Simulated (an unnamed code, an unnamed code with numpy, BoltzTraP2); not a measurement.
## BeTe: |S| of holes against n = N_ionised, fitted and tested on a withheld row

The database entry behind the starting cell differs from later determinations by our own check (an axis about 1.5 % short against later determinations), so it need not match the best structure at ambient conditions.

System: BeTe, 1 Be and 1 Te in the cell, space group F-43m. Cell as run: a = 4.005, b = 4.005, c = 4.005 Å, angles 60.0, 60.0, 60.0°, 2 atoms. From the study “What limits the mobility in BeTe”.

Method: DFT PBE, scalar-relativistic, plane waves, PAW (unnamed code). Settings shared by all rows: cutoff 420 eV. The relaxation-time mobilities include in-scattering, computed again from the inputs after a first pass without it. The continuum model cannot tell whether a carrier traps itself on a few atoms, as holes do in many halides and oxides. Two models stand side by side: the polaron model dresses the carrier and counts polar modes alone, while the relaxation-time model keeps the bare mass and adds acoustic and impurity scattering, so their mobilities need not agree. Hellwarth's formula also reads low where kT is well under the phonon energy, by about 3kT/2ħω. These are closed-form models on parabolic, isotropic bands, good for trends.

Parabolic valleys; elastic rates added, polar scattering with in-scattering (Rode's ladder).

The table, with one value held back:

```
n = N_ionised (cm⁻³)  |S| of holes (μV/K)
            1.000e15                 1065
            1.000e16                  870
            1.000e17                  685
            1.000e18                  513
            1.000e19                    ?
            1.000e20                  142
```

Q: Fit the rows given and predict the |S| of holes at n = N_ionised = 1.000e19 cm⁻³.

**Law.** For a non-degenerate semiconductor the Seebeck coefficient moves by (k/e) ln 10 = 198 μV/K for each decade of carriers, a straight line in log10 n. Only rows with |S| over 200 μV/K (a picked bound, near the onset of degeneracy) and past any maximum of |S| are used. In symbols, S = c0 + c1 log10 n, with |S| of holes in μV/K.

**Fit.** Least squares on 4 rows: the means are 16.5 for log10 n and 783.25 for the value; the sums about the means are Sxx = 5 and Sxy = -920.5. So c1 = Sxy/Sxx = -184.1 and c0 = 783.25 − c1 × 16.5 = 3820.9.

```
n = N_ionised (cm⁻³)  log10 n  computed     fit  computed − fit
            1.000e15       15      1065  1059.4             5.6
            1.000e16       16       870   875.3            -5.3
            1.000e17       17       685   691.2            -6.2
            1.000e18       18       513   507.1             5.9
```

The slope is -184 μV/K a decade, 93 % of the non-degenerate 198.

**Prediction.** At n = N_ionised = 1.000e19 cm⁻³, log10 n = 19, so the law predicts 323.0 μV/K. The computed value is 330 μV/K, 7.0 above the prediction (2.2 % of it). The row lies beyond the fitted rows, so this is an extrapolation. The miss is about equal to the rms residual of the fit, 5.8.

Wall times in the study that this comes from, which may hold more runs than are used here (BeTe, 2 atoms), all on 2 threads of Arm Neoverse V2, shared host:

| program | run | level | k-mesh | cutoff | dense mesh | runs | wall time |
| --- | --- | --- | --- | --- | --- | --- | --- |
| unnamed code | SCF | PBE | 6×6×6 | 420 eV | – | 1 | 1.2 s |
| unnamed code | cell relaxation | PBE | 8×8×8 | 420 eV | – | 2 | 2.2 to 5.3 s each |
| unnamed code | SCF | PBE | 8×8×8 | 420 eV | – | 1 | 1.1 s |
| unnamed code | SCF | PBE, spin-orbit | 8×8×8 | 420 eV | – | 2 | 5 to 5.8 s each |
| unnamed code | SCF, dense-mesh levels and bands, from a saved state | PBE | 8×8×8 | 420 eV | 20×20×20 | 1 | 7.6 s |
| unnamed code | SCF and states at listed k-points, from a saved state | PBE | 8×8×8 | 420 eV | – | 1 | 3.6 s |
| BoltzTraP2 | BoltzTraP2 interpolation and integration | PBE | – | – | 20×20×20 | 1 | 6 s |
| unnamed code | SCF and states at listed k-points | PBE | 6×6×6 | 420 eV | – | 4 | 1 to 1.7 s each |
| unnamed code | relaxation of atoms and states at listed k-points | PBE | 6×6×6 | 420 eV | – | 2 | 3.7 to 3.8 s each |
| unnamed code | DFPT phonons | PBE | 8×8×8 | 420 eV | – | 1 | 25 s |
| unnamed code | SCF, dense-mesh levels and bands, from a saved state | PBE, spin-orbit | 8×8×8 | 420 eV | 18×18×18 | 1 | 35 s |
| unnamed code | SCF and states at listed k-points, from a saved state | PBE, spin-orbit | 8×8×8 | 420 eV | – | 1 | 20 s |
| BoltzTraP2 | BoltzTraP2 interpolation and integration | PBE, spin-orbit | – | – | 18×18×18 | 1 | 8 s |

[Launcher and loader lines and one remark on files are left out of these logs.]

[Logs are printed without paths, hosts, clocks, repeated set-up lines and the standing remarks that a program may print on its own settings, such as how far it seeks lower states.]

[Hosts, paths, dates, database ids (printed as entryN), source tags and the programs' standing remarks are cut or masked in the printed files.]
